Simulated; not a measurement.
# Optical response of a layer of InSe (model structure)

Wanted: the polarisability per area and the absorbance of a InSe (model structure) sheet. The structure is a model built here, which may or may not match a known phase.

Calculated with an electronic-structure code; DFT, PBE, plane-wave PAW, default files, scalar-relativistic, independent-particle optical response without local fields.

### Step 1. Starting point

The cell holds 4 atoms: 2 In and 2 Se. Cell: a = 4.055 Å, b = 4.055 Å, c = 33.996 Å, α = 90.0°, β = 90.0°, γ = 60.0°. All Ga replaced by In in a single layer of GaSe. Vacuum lies along c. The height across the vacuum is the one that the program set for its solve, not the one typed.

### Step 2. Relaxation

The structure was built or cut out here, so it is relaxed before any spectrum is computed.

This step: DFT, PBE, plane-wave PAW, default files, scalar-relativistic, relaxation.

File input.yaml:

```yaml
crystal:
  lattice:
    - [4.0549047, 0.0, 0.0]
    - [2.02745236, 3.51165048, 0.0]
    - [0.0, 0.0, 20.74487116]
  atoms:
    - { symbol: In, position: [0.0, 0.0, 0.43689915] }
    - { symbol: In, position: [0.0, 0.0, 0.56304777] }
    - { symbol: Se, position: [0.66666667, 0.66666667, 0.62286881] }
    - { symbol: Se, position: [0.66666667, 0.66666667, 0.37713119] }
  periodic: [true, true, false]
kpoints:
  mp_grid: { grid: [8, 8, 1] }
scf:
  occupations: { method: fermi_dirac, width: 0.05 }
hamiltonian:
  xc: pbe
  pseudopotentials: { kind: paw }
output:
  forces: true
  stress: true
relax:
  f_tol: 0.02
  max_steps: 50
  cell: {}
```

Started as:

```console
$ dft run input.yaml --threads 4 --pin off --max-ram 8192MiB --backend cpu --events-out ev --progress --plain --runs-dir out
```

Numbers of over 12 decimals in the logs are rounded to 6 here.

The program printed:

```text
Warning: crystal.periodic: the lattice vector that does not repeat stood 0.000° off the slab's normal, 20.745 Å along it as the deck builds it. The run solves the slab on a vector along the normal, 33.996 Å long, with every atom where it was (on the deck's vector they left 15.65 Å outside them, and the widest stretch free of ions among them is 2.62 Å). A fractional position that the run reports is one of the run's ce [...]
Warning: the atoms were moved onto the symmetric positions of the space group found under crystal.symmetry.tolerance 1.0e-5 (fractional; no operation is sought that the atoms, as they stand in a round, miss by more than twice it, and no atom is moved by as much as it), and the run uses the moved positions. Before a round's move an operation carried an atom to 5.51e-4 Å from where it should land, the largest such dist [...]
crystal.periodic: the lattice vector that does not repeat stood 0.000° off the slab's normal, 20.745 Å along it as the deck builds it. The run solves the slab on a vector along the normal, 33.996 Å long, with every atom where it was (on the deck's vector they left 15.65 Å outside them, and the widest stretch free of ions among them is 2.62 Å). A fractional position that the run reports is one of the run's cell, which [...]
Engine: dft, x86_64-unknown-linux-gnu
Pseudopotentials: kind: paw
Pseudopotential: In, paw, valence charge 13, recommended cutoff 420 eV (normal), In.paw
Pseudopotential: Se, paw, valence charge 16, recommended cutoff 420 eV (normal), Se.paw
Functional definition: PBE
  parameter kappa = 0.804
  parameter beta = 0.066725
  exchange = pbe_x(kappa = kappa, mu = beta*pi^2/3)
  correlation = pbe_c(beta = beta)
Crystal: 4 atoms, lattice volume = 484.077 Å³
Basis set: ecut = 420 eV, 9437 PW (Γ), exchange–correlation on 60×60×480 points (8 copies of the dense FFT grid, shifted against one another)
Bands: 35, of which v1, the nominal top of the filled ones, is band 29 counted from 1 (28 counted from 0)
Symmetry: 12 space group operations
Space group: P-6m2 (ITA 187), of the structure as read, at distance tolerance 7.9e-5 Å
k-points: 10 of 64 (time reversal used)
Non-local potential: In, projectors of the file, l = 0: 2, l = 1: 2, l = 2: 2, l = 3: 2
Non-local potential: Se, projectors of the file, l = 0: 2, l = 1: 2, l = 2: 3, l = 3: 1
PAW form: soft (Blöchl's): semilocal exchange-correlation on the pseudo side does not see the compensation charge
PAW one-centre angular grid: In, 590 points (default); XC on 64 Gauss nodes
PAW one-centre angular grid: Se, 590 points (default); XC on 64 Gauss nodes
Initial density: superposition of atomic densities (neutral atoms: chi_scale 0, normalization atom), corrected by the library's trained network
Initial wavefunctions: pseudopotential atomic-orbital guess
Functional: x = pbe(κ = 0.804, μ = 0.219515), c = pbe(β = 0.066725)
SCF iter   1: F=—  HF=-22135.791034 eV  |F-HF|=—  |Δ(HF+E_count)|=         —  Δρ=1.09e-3  dr2=9.08e-3  ethr=1.77e-3  ⟨swp⟩=11.7  Hψ=2024  notcnv=0
preconditioner: auto → Resta (q_TF=auto, 1.916 Å⁻¹)  ε∞=1.6  [insulator: Δε(μ)=1.485 eV  Ē_g=13.953 eV  σ=0.050 eV  W_gap=1.00  n_scr=62 (ndim 8)  ℏωp=10.4 eV  f_vac=0.746  D(μ)=0.00/eV (n_scr^D=0)  ε∞_Penn≈1.6  vacuum switching on, ρ_ref=1.4e-2 e/Å³]
SCF iter   2: F=—  HF=-22135.790266 eV  |F-HF|=—  |Δ(HF+E_count)|=   7.68e-4  Δρ=3.92e-4  dr2=2.34e-3  ethr=1.57e-5  ⟨swp⟩=3.3  Hψ=806  notcnv=0  defer=11
SCF iter   3: F=—  HF=-22135.790145 eV  |F-HF|=—  |Δ(HF+E_count)|=   1.21e-4  Δρ=2.37e-4  dr2=5.17e-4  ethr=4.03e-6  ⟨swp⟩=3.6  Hψ=587  notcnv=0  defer=11
SCF iter   4: F=—  HF=-22135.790223 eV  |F-HF|=—  |Δ(HF+E_count)|=   7.81e-5  Δρ=1.13e-4  dr2=8.09e-5  ethr=8.91e-7  ⟨swp⟩=2.7  Hψ=510  notcnv=0  defer=11
SCF iter   5: F=—  HF=-22135.790305 eV  |F-HF|=—  |Δ(HF+E_count)|=   8.21e-5  Δρ=3.31e-5  dr2=7.13e-6  ethr=1.39e-7  ⟨swp⟩=2.5  Hψ=511  notcnv=0  defer=11
SCF iter   6: F=—  HF=-22135.790313 eV  |F-HF|=—  |Δ(HF+E_count)|=   7.30e-6  Δρ=5.79e-6  dr2=1.23e-7  ethr=1.23e-8  ⟨swp⟩=3.1  Hψ=603  notcnv=0  defer=11
SCF iter   7: F=-22135.790313 eV  HF=-22135.790313 eV  |F-HF|=7.52e-9  |Δ(HF+E_count)|=   2.62e-7  Δρ=1.34e-6  dr2=1.18e-8  ethr=1.72e-10  ⟨swp⟩=6.0  Hψ=1438  notcnv=0
SCF 1 converged in 7 iterations: F = -22135.790313 eV  dr2 = 1.18e-8
  greatest PAW one-centre occupation: 1.000 electrons in one spin orbital (limit 2), on the Se atom at site 3 (counted from 0), in its partial waves of l = 2
relax step   1: F+E_penalty+E_count = -22135.79031295 eV  Δ(F+E_penalty+E_count) = +0.000e0 eV  max|allowed force component| = 1.038e0 eV/Å  Δτ_max = 0.0000 Å  P = +1.254 N/m  Ω = 484.077 Å³  fix = [c, alpha, beta]  reactions: c +0.000 N/m  (7 SCF iters, dr2 threshold 1.00e-7 eV, accepted)
Crystal: 4 atoms, lattice volume = 488.758 Å³
Basis set: ecut = 420 eV, 9497 PW (Γ), exchange–correlation on 60×60×480 points (8 copies of the dense FFT grid, shifted against one another)
Initial density: handed on by an earlier stage of this run
Initial wavefunctions: those handed on with the density
iter 1 solved again at ethr=1.45e-4 eV; its pass at ethr=3.10e-3 eV (dr2=8.40e-2 eV) is discarded
SCF iter   1: F=—  HF=-22135.928749 eV  |F-HF|=—  |Δ(HF+E_count)|=         —  Δρ=4.97e-3  dr2=8.39e-2  ethr=1.45e-4  ⟨swp⟩=2.2  Hψ=2274  notcnv=0
preconditioner: auto → Resta (q_TF=auto, 1.913 Å⁻¹)  ε∞=1.6  [insulator: Δε(μ)=1.390 eV  Ē_g=13.728 eV  σ=0.050 eV  W_gap=1.00  n_scr=62 (ndim 8)  ℏωp=10.4 eV  f_vac=0.733  D(μ)=0.00/eV (n_scr^D=0)  ε∞_Penn≈1.6  vacuum switching on, ρ_ref=1.4e-2 e/Å³]
SCF iter   2: F=—  HF=-22135.921308 eV  |F-HF|=—  |Δ(HF+E_count)|=   7.44e-3  Δρ=2.10e-3  dr2=2.89e-2  ethr=1.45e-4  ⟨swp⟩=3.2  Hψ=677  notcnv=0
SCF iter   3: F=—  HF=-22135.919881 eV  |F-HF|=—  |Δ(HF+E_count)|=   1.43e-3  Δρ=1.38e-3  dr2=1.12e-2  ethr=4.99e-5  ⟨swp⟩=3.0  Hψ=678  notcnv=0
SCF iter   4: F=—  HF=-22135.919600 eV  |F-HF|=—  |Δ(HF+E_count)|=   2.81e-4  Δρ=2.74e-4  dr2=2.35e-4  ethr=1.92e-5  ⟨swp⟩=2.1  Hψ=447  notcnv=0
SCF iter   5: F=—  HF=-22135.919898 eV  |F-HF|=—  |Δ(HF+E_count)|=   2.98e-4  Δρ=1.27e-4  dr2=4.67e-5  ethr=4.05e-7  ⟨swp⟩=3.1  Hψ=746  notcnv=0
SCF iter   6: F=—  HF=-22135.919914 eV  |F-HF|=—  |Δ(HF+E_count)|=   1.56e-5  Δρ=4.42e-5  dr2=1.04e-5  ethr=8.05e-8  ⟨swp⟩=2.9  Hψ=652  notcnv=0
SCF iter   7: F=—  HF=-22135.919910 eV  |F-HF|=—  |Δ(HF+E_count)|=   3.06e-6  Δρ=1.64e-5  dr2=1.02e-6  ethr=1.79e-8  ⟨swp⟩=2.5  Hψ=573  notcnv=0
SCF iter   8: F=-22135.919910 eV  HF=-22135.919910 eV  |F-HF|=1.16e-8  |Δ(HF+E_count)|=   3.11e-7  Δρ=3.01e-6  dr2=4.84e-8  ethr=6.90e-10  ⟨swp⟩=6.1  Hψ=1405  notcnv=0
SCF 2 converged in 8 iterations: F = -22135.919910 eV  dr2 = 4.84e-8
relax step   2: F+E_penalty+E_count = -22135.91991015 eV  Δ(F+E_penalty+E_count) = -1.296e-1 eV  max|allowed force component| = 3.405e-1 eV/Å  Δτ_max = 0.1957 Å  P = +0.118 N/m  Ω = 488.758 Å³  energy of the carried Pulay correction = -2.114e-4 eV  fix = [c, alpha, beta]  reactions: c +0.000 N/m  (8 SCF iters, dr2 threshold 4.00e-7 eV, accepted)
Crystal: 4 atoms, lattice volume = 489.605 Å³
iter 1 solved again at ethr=4.65e-6 eV; its pass at ethr=3.10e-3 eV (dr2=2.70e-3 eV) is discarded
SCF iter   1: F=—  HF=-22135.937340 eV  |F-HF|=—  |Δ(HF+E_count)|=         —  Δρ=9.95e-4  dr2=2.93e-3  ethr=4.65e-6  ⟨swp⟩=3.7  Hψ=2066  notcnv=0
preconditioner: auto → Resta (q_TF=auto, 1.912 Å⁻¹)  ε∞=1.6  [insulator: Δε(μ)=1.415 eV  Ē_g=13.723 eV  σ=0.050 eV  W_gap=1.00  n_scr=62 (ndim 8)  ℏωp=10.3 eV  f_vac=0.737  D(μ)=0.00/eV (n_scr^D=0)  ε∞_Penn≈1.6  vacuum switching on, ρ_ref=1.4e-2 e/Å³]
SCF iter   2: F=—  HF=-22135.937093 eV  |F-HF|=—  |Δ(HF+E_count)|=   2.46e-4  Δρ=4.35e-4  dr2=9.36e-4  ethr=4.65e-6  ⟨swp⟩=2.1  Hψ=547  notcnv=0
SCF iter   3: F=—  HF=-22135.937111 eV  |F-HF|=—  |Δ(HF+E_count)|=   1.75e-5  Δρ=2.64e-4  dr2=6.06e-4  ethr=1.61e-6  ⟨swp⟩=3.0  Hψ=591  notcnv=0
SCF iter   4: F=—  HF=-22135.937054 eV  |F-HF|=—  |Δ(HF+E_count)|=   5.66e-5  Δρ=4.16e-5  dr2=5.96e-6  ethr=1.04e-6  ⟨swp⟩=2.1  Hψ=395  notcnv=0
SCF iter   5: F=—  HF=-22135.937089 eV  |F-HF|=—  |Δ(HF+E_count)|=   3.49e-5  Δρ=2.50e-5  dr2=2.16e-6  ethr=1.03e-8  ⟨swp⟩=3.0  Hψ=754  notcnv=0
SCF iter   6: F=—  HF=-22135.937090 eV  |F-HF|=—  |Δ(HF+E_count)|=   3.98e-7  Δρ=8.91e-6  dr2=4.52e-7  ethr=3.72e-9  ⟨swp⟩=2.4  Hψ=572  notcnv=0
SCF iter   7: F=-22135.937089 eV  HF=-22135.937089 eV  |F-HF|=4.20e-8  |Δ(HF+E_count)|=   1.41e-7  Δρ=3.08e-6  dr2=5.18e-8  ethr=6.90e-10  ⟨swp⟩=6.0  Hψ=1359  notcnv=0
SCF 3 converged in 7 iterations: F = -22135.937089 eV  dr2 = 5.18e-8
  greatest PAW one-centre occupation: 1.000 electrons in one spin orbital (limit 2), on the Se atom at site 2 (counted from 0), in its partial waves of l = 2
relax step   3: F+E_penalty+E_count = -22135.93708946 eV  Δ(F+E_penalty+E_count) = -1.718e-2 eV  max|allowed force component| = 1.353e-1 eV/Å  Δτ_max = 0.0385 Å  P = +0.107 N/m  Ω = 489.605 Å³  energy of the carried Pulay correction = -2.493e-4 eV  fix = [c, alpha, beta]  reactions: c +0.000 N/m  (7 SCF iters, dr2 threshold 4.00e-7 eV, accepted)
[...]
relax step   4: F+E_penalty+E_count = -22135.93929676 eV  Δ(F+E_penalty+E_count) = -2.207e-3 eV  max|allowed force component| = 2.682e-2 eV/Å  Δτ_max = 0.0204 Å  P = +0.029 N/m  Ω = 490.527 Å³  energy of the carried Pulay correction = -2.905e-4 eV  fix = [c, alpha, beta]  reactions: c +0.000 N/m  (6 SCF iters, dr2 threshold 4.00e-7 eV, accepted)
[...]
relax step   5: F+E_penalty+E_count = -22135.93937234 eV  Δ(F+E_penalty+E_count) = -7.558e-5 eV  max|allowed force component| = 2.899e-3 eV/Å  Δτ_max = 0.0030 Å  P = +0.020 N/m  Ω = 490.828 Å³  energy of the carried Pulay correction = -3.039e-4 eV  fix = [c, alpha, beta]  reactions: c +0.000 N/m  (5 SCF iters, dr2 threshold 4.50e-8 eV, accepted)
Initial wavefunctions: pseudopotential atomic-orbital guess (no wavefunctions were taken with the density)
iter 1 solved again at ethr=2.63e-7 eV; its pass at ethr=3.10e-3 eV (dr2=1.52e-4 eV) is discarded
SCF iter   1: F=—  HF=-22135.932240 eV  |F-HF|=—  |Δ(HF+E_count)|=         —  Δρ=1.41e-4  dr2=2.26e-6  ethr=2.63e-7  ⟨swp⟩=5.0  Hψ=3249  notcnv=0
preconditioner: auto → Resta (q_TF=auto, 1.911 Å⁻¹)  ε∞=1.6  [insulator: Δε(μ)=1.406 eV  Ē_g=13.730 eV  σ=0.050 eV  W_gap=1.00  n_scr=62 (ndim 8)  ℏωp=10.3 eV  f_vac=0.738  D(μ)=0.00/eV (n_scr^D=0)  ε∞_Penn≈1.6  vacuum switching on, ρ_ref=1.4e-2 e/Å³]
SCF iter   2: F=—  HF=-22135.937013 eV  |F-HF|=—  |Δ(HF+E_count)|=   4.77e-3  Δρ=7.07e-5  dr2=6.56e-7  ethr=3.90e-9  ⟨swp⟩=3.7  Hψ=793  notcnv=0
SCF iter   3: F=—  HF=-22135.939515 eV  |F-HF|=—  |Δ(HF+E_count)|=   2.50e-3  Δρ=1.16e-5  dr2=9.77e-7  ethr=1.13e-9  ⟨swp⟩=4.2  Hψ=669  notcnv=0
SCF iter   4: F=—  HF=-22135.939638 eV  |F-HF|=—  |Δ(HF+E_count)|=   1.23e-4  Δρ=3.88e-6  dr2=7.04e-9  ethr=1.13e-9  ⟨swp⟩=2.7  Hψ=439  notcnv=0
SCF iter   5: F=—  HF=-22135.939674 eV  |F-HF|=—  |Δ(HF+E_count)|=   3.64e-5  Δρ=4.70e-7  dr2=8.39e-10  ethr=1.21e-11  ⟨swp⟩=4.0  Hψ=780  notcnv=0
SCF iter   6: F=—  HF=-22135.939675 eV  |F-HF|=—  |Δ(HF+E_count)|=   7.62e-7  Δρ=1.32e-7  dr2=9.51e-11  ethr=1.45e-12  ⟨swp⟩=2.6  Hψ=598  notcnv=0
SCF iter   7: F=-22135.939675 eV  HF=-22135.939675 eV  |F-HF|=1.05e-8  |Δ(HF+E_count)|=   5.08e-8  Δρ=3.07e-8  dr2=6.47e-12  ethr=1.00e-12  ⟨swp⟩=8.9  Hψ=1991  notcnv=0
SCF 6 converged in 7 iterations: F = -22135.939675 eV  dr2 = 6.47e-12
relax step   6: F+E_penalty+E_count = -22135.93967503 eV  Δ(F+E_penalty+E_count) = -3.027e-4 eV  max|allowed force component| = 2.815e-3 eV/Å  Δτ_max = 0.0000 Å  P = +0.018 N/m  Ω = 490.828 Å³  fix = [c, alpha, beta]  reactions: c +0.000 N/m  stress off target by 1.82e-2 N/m on what of the cell is left free  SCF on the basis re-selected at this cell (its energy is not comparable with the rows above)  (7 SCF iters)
basis re-selected at this cell: Δ(F+E_penalty+E_count) = -3.027e-4 eV, ΔP = -0.001 N/m vs the last step (what re-selecting the basis moved, of the pressure what is left beyond the Pulay correction that the steps carried, after the strain that the cell walked since its last selection, with what the two solves' SCF thresholds leave and, on support functions, any second-order correction that the steps lacked; it is no m [...]
SCF converged after 7 iterations
Free energy (F): -22135.939675 eV
Harris-Foulkes:  -22135.939675 eV  (|F-HF|=1.05e-8)
Internal energy: -22135.939675 eV  (E = F + TS)
E sigma→0 (E₀):  -22135.939675 eV
Entropy (-TS):   -0.000000 eV (-0.000 meV/atom)
Fermi energy:    -5.176444 eV
--- Per-component energies (eV) ---
  E_band       = -1634.511059
  E_kinetic    = 720.596317
  E_local      = -132473.547711  (includes V_loc(G=0)·N_el)
  E_nonlocal   = -457.012878
  E_hartree    = 65568.958619
  E_xc         = -637.630006
  E_vxc        = -392.980130  (∫ρ·V_xc dr)
  E_paw        = -12132.839386  (= ΣΔE_a)
  E_vpaw       = -169.482669  (= ΣTr[D̂ρ^β])
  E_aug_tail   = -0.001158  (compensation charges beyond the density's cutoff)
  E_ewald      = 57275.536529
  E_smearing   = -0.000000  (= −TS)
  E_closure    = -0.000000  (closes the sum)
  Σ components = -22135.939675   (vs F -22135.939675, Δ=0.00e0)
--- Forces (eV/Å), atoms counted from 1 ---
  atom   1  In    -0.00000000     0.00000000     0.00281466
  atom   2  In    -0.00000000     0.00000000    -0.00281466
  atom   3  Se     0.00000000    -0.00000000     0.00212103
  atom   4  Se     0.00000000    -0.00000000    -0.00212103
  max |Σ_I F_I| component: 2.95e-17 eV/Å
--- 2D stress c σ (N/m, compression-positive) ---
        0.018188       0.000000       0.000000
        0.000000       0.018188      -0.000000
        0.000000      -0.000000       0.000000
  P = ½ c Tr σ = 0.0182 N/m
--- Relaxed structure (5 steps of the walk, 5 accepted, 1 SCFs on fresh bases) ---
  F+E_penalty+E_count = -22135.93967503 eV   max|allowed force component| = 2.815e-3 eV/Å   (the final SCF, on the basis selected at the relaxed cell)
  cell:  # Å, volume = 490.8284 Å³
    - [4.083083, -5.8136241993304545e-9, 0]
    - [2.041542, 3.536054, 0]
    - [0, 0, 33.995591]
  atoms:
    - { symbol: In, position: [1.8777666152993363e-17, 1.7955818719827144e-17, 0.263555] }
    - { symbol: In, position: [1.8229767863315086e-17, 1.9051615296481306e-17, 0.346651] }
    - { symbol: Se, position: [0.666667, 0.666667, 0.384158] }
    - { symbol: Se, position: [0.666667, 0.666667, 0.226048] }
```

The job ended after 14 s (4 threads of Intel Xeon Platinum 8488C (Sapphire Rapids), shared host; peak memory 0.9 GiB; 55 s of CPU time).

With the open boundary the program solves in a cell lengthened to 34.0 Å along the normal; volumes below are of that cell.

The steps of the relaxation:

```csv
step,energy less that of the first step (eV),largest force component (eV/Å),volume (Å³)
1,0.0000,1.0381,484.08
2,-0.1296,0.3405,488.76
3,-0.1468,0.1353,489.60
4,-0.1490,0.0268,490.53
5,-0.1491,0.0029,490.83
6*,-0.1494,0.0028,490.83
```

Relaxation steps marked * repeat the geometry before them on a plane-wave basis chosen anew for their cell, so energy and pressure can jump there.

The run keeps the 12 symmetry operations that it works with, so distortions that break them were not tested.

| cell as run | before | after | change |
| --- | --- | --- | --- |
| a (Å) | 4.055 | 4.083 | +0.7 % |
| b (Å) | 4.055 | 4.083 | +0.7 % |

The atoms that moved most (Å, along periodic axes as changes of fractional coordinates times the final cell, across vacuum about the mean position):

```csv
atom,dx,dy,dz,length
Se3,0.000,0.000,0.139,0.139
Se4,0.000,0.000,-0.139,0.139
In1,0.000,0.000,-0.104,0.104
In2,0.000,0.000,0.104,0.104
```

The relaxed structure:

```xyz
4
Lattice="4.0831 0.0000 0.0000 2.0415 3.5361 0.0000 0.0000 0.0000 33.9956" Properties=species:S:1:pos:R:3
In    0.0000    0.0000    8.9597
In    0.0000    0.0000   11.7846
Se    4.0831    2.3574   13.0597
Se    4.0831    2.3574    7.6847
```

The relaxation ends with a largest force component of 0.0028 eV/Å.

(Continued in part 2 of 2.)

[Logs are printed without paths, hosts, clocks, repeated set-up lines and the standing remarks that a program may print on its own settings, such as how far it seeks lower states.]

[Hosts, paths, dates, database ids (printed as entryN), source tags and the programs' standing remarks are cut or masked in the printed files.]
